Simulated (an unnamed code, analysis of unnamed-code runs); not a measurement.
# A hop of O in TaAlO4 (C2/m), charge +2, part 2 of 4

Wanted: path and barrier of a jump of O in TaAlO4 (C2/m) at charge +2. The case: V_O hop (2.5 Å), in a cell of 48 host atoms with 1 O taken out.

unnamed code; plane-wave PAW DFT, LDA; nudged elastic band between two relaxed defect structures at fixed charge in a uniform background.

So far: The starting structure; Relaxation of the start point, charge +2.

## 3. Relaxation of the end point, charge +2

Level of this step: plane-wave PAW DFT, LDA; relaxation of all atoms of a defect supercell at fixed charge in a uniform background (unnamed code).

The end point is relaxed in the same cell and settings, so that the two energies compare.

The input, qp2.end/input.yaml:

```yaml
crystal:
  lattice:
    - [-1.95138911, 3.74990733, 6.0985647]
    - [10.10038375, 0.0, 6.1005977]
    - [12.05177286, 3.74990733, 0.00203299]
  atoms:
    - { symbol: Ta, position: [0.06302152, 0.16895866, 0.43697848] }
    - { symbol: Ta, position: [0.06302152, 0.16895866, 0.93697848] }
    - { symbol: Ta, position: [0.56302152, 0.66895866, 0.43697848] }
[... 6 atom lines left out ...]
    - { symbol: Al, position: [0.31007227, 0.51089678, 0.68992773] }
[... 2 atom lines left out ...]
    - { symbol: Al, position: [0.18992773, 0.98910322, 0.31007227] }
[... 2 atom lines left out ...]
    - { symbol: Al, position: [0.68992773, 0.48910322, 0.81007227] }
    - { symbol: O, position: [0.27995597, 0.92200693, 0.22004403] }
[... 2 atom lines left out ...]
    - { symbol: O, position: [0.439673, 0.702236, 0.560327] }
[... 5 atom lines left out ...]
    - { symbol: O, position: [0.40410017, 0.46192015, 0.59589983] }
[... 9 atom lines left out ...]
    - { symbol: O, position: [0.80752488, 0.66616639, 0.69247512] }
[... 2 atom lines left out ...]
    - { symbol: O, position: [0.69247512, 0.83383361, 0.30752488] }
[... 4 atom lines left out ...]
    - { symbol: O, position: [0.56023121, 0.29760417, 0.93976879] }
[... 1 atom line left out ...]
    - { symbol: O, position: [0.93976879, 0.20239583, 0.06023121] }
    - { symbol: O, position: [0.93976879, 0.20239583, 0.56023121] }
total_charge: 2
basis:
  ecutwfc: 420
  xc_grid: 2
hamiltonian:
  xc: lda
kpoints:
  mp_grid: { grid: [1, 1, 1] }
scf:
  occupations: { method: fixed }
  max_iter: 80
output:
  forces: true
relax:
  f_tol: 0.02
  max_steps: 70
  random_displacement: { amplitude: 0.03, seed: 5819 }
```

The run is started by

```bash
$ dft run input.yaml --threads 4 --pin off --max-ram 7536MiB --backend cpu --events-out ev --progress --plain --runs-dir out
```

Numbers of over 12 decimals in the logs are rounded to 6 here.

The log of the run:

```text
[...]
Crystal: 47 atoms, lattice volume = 551.255 Å³
Basis set: ecut = 420 eV, 10815 PW (Γ), exchange–correlation on 100×160×180 points (8 copies of the dense FFT grid, shifted against one another)
Bands: 203, of which v1, the nominal top of the filled ones, is band 156 counted from 1 (155 counted from 0)
Symmetry: 1 space group operations
k-points: 1
[...]
SCF iter   1: F=—  HF=-98855.573725 eV  |F-HF|=—  |Δ(HF+E_count)|=         —  Δρ=1.94e-2  dr2=8.00e0  ethr=1.77e-3  ⟨swp⟩=6.0  Hψ=739  notcnv=0  defer=43
[...]
SCF iter  27: F=-98853.173608 eV  HF=-98853.173609 eV  |F-HF|=5.25e-7  |Δ(HF+E_count)|=   2.13e-7  Δρ=6.50e-6  dr2=5.86e-7  ethr=3.21e-9  ⟨swp⟩=3.0  Hψ=433  notcnv=0
SCF 1 converged in 27 iterations: F = -98853.173608 eV  dr2 = 5.86e-7
[...]
--- Relaxed structure (14 steps of the walk, 12 accepted, 0 SCFs on fresh bases) ---
  F+E_penalty+E_count = -98856.14724858 eV   max|allowed force component| = 5.860e-3 eV/Å
  atoms:
    - { symbol: Ta, position: [0.061615, 0.172599, 0.438087] }
    - { symbol: Ta, position: [0.070255, 0.160718, 0.939617] }
    - { symbol: Ta, position: [0.548802, 0.677793, 0.425086] }
    [... 6 atoms left out ...]
    - { symbol: Al, position: [0.315151, 0.504123, 0.694781] }
    [... 5 atoms left out ...]
    - { symbol: Al, position: [0.692855, 0.502425, 0.816708] }
    - { symbol: O, position: [0.292999, 0.935116, 0.196579] }
    [... 2 atoms left out ...]
    - { symbol: O, position: [0.499423, 0.651651, 0.592715] }
    [... 5 atoms left out ...]
    - { symbol: O, position: [0.413104, 0.458049, 0.600549] }
    [... 9 atoms left out ...]
    - { symbol: O, position: [0.819119, 0.662626, 0.696202] }
    [... 2 atoms left out ...]
    - { symbol: O, position: [0.727053, 0.787860, 0.350457] }
    [... 4 atoms left out ...]
    - { symbol: O, position: [0.554277, 0.280148, 0.952798] }
    [... 1 atom left out ...]
    - { symbol: O, position: [0.927316, 0.226801, 0.027901] }
    [... 1 atom left out ...]
[key lines of the parts left out:]
SCF converged after 6 iterations
Free energy (F): -98856.147249 eV
Fermi energy:    6.601237 eV
```

The job ended after 34 s (4 threads of Arm Neoverse V2, shared host; peak memory 0.67 GiB; 2.1 min of CPU time).

Step by step:

| step | energy less that of the first step (eV) | largest force component (eV/Å) |
| --- | --- | --- |
| 1 | 0.0000 | 3.9628 |
| 2 | -2.0930 | 2.4335 |
| 3 | -2.5623 | 1.3374 |
| 4 | -2.8826 | 0.4293 |
| 5 | -2.8586 | 0.3955 |
| 6 | -2.9433 | 0.1757 |
| 7 | -2.9473 | 0.1060 |
| 8 | -2.9511 | 0.0937 |
| 9 | -2.9539 | 0.0738 |
| 10 | -2.9638 | 0.0878 |
| 11 | -2.9008 | 1.1535 |
| 12 | -2.9722 | 0.0469 |
| 13 | -2.9734 | 0.0262 |
| 14 | -2.9736 | 0.0059 |

Relaxation steps 5, 11 were tried and not accepted.

The atoms that moved most (Å, from the sites as typed, ahead of the random displacement, the mean shift of all atoms taken out):

| atom | dx | dy | dz | length |
| --- | --- | --- | --- | --- |
| O20 | -0.240 | 0.345 | 0.056 | 0.424 |
| Al13 | 0.124 | -0.276 | 0.047 | 0.306 |
| O39 | -0.017 | 0.290 | -0.069 | 0.299 |
| O38 | 0.017 | -0.290 | -0.031 | 0.293 |
| O17 | -0.179 | -0.040 | 0.160 | 0.243 |
| Al16 | 0.206 | 0.035 | 0.100 | 0.231 |
| O41 | -0.079 | 0.003 | 0.207 | 0.221 |
| O46 | -0.122 | -0.169 | 0.073 | 0.220 |

Neighbours of O20 at the end:

| atom | distance (Å) |
| --- | --- |
| Al16 | 1.785 |
| Ta3 | 1.960 |
| Al10 | 2.049 |
| O26 | 2.422 |
| O44 | 2.526 |
| Al13 | 2.610 |
| O36 | 2.669 |
| O41 | 2.755 |
| O17 | 2.757 |

This step gave:

```yaml
free_energy: -98856.1472 eV
largest_move_from_the_ideal_geometry_of_this_structure_a_common_shift_of_the_far_atoms_taken_out: 0.4431 Å
```

The relaxation gained 2.974 eV and ended with a largest force component of 0.0059 eV/Å. The end lies 1.141 eV above the start.

(Part 2 of 4 ends here.)

[Logs are printed without paths, hosts, clocks, repeated set-up lines and the standing remarks that a program may print on its own settings, such as how far it seeks lower states.]

[Hosts, paths, dates, database ids (printed as entryN), source tags and the programs' standing remarks are cut or masked in the printed files.]
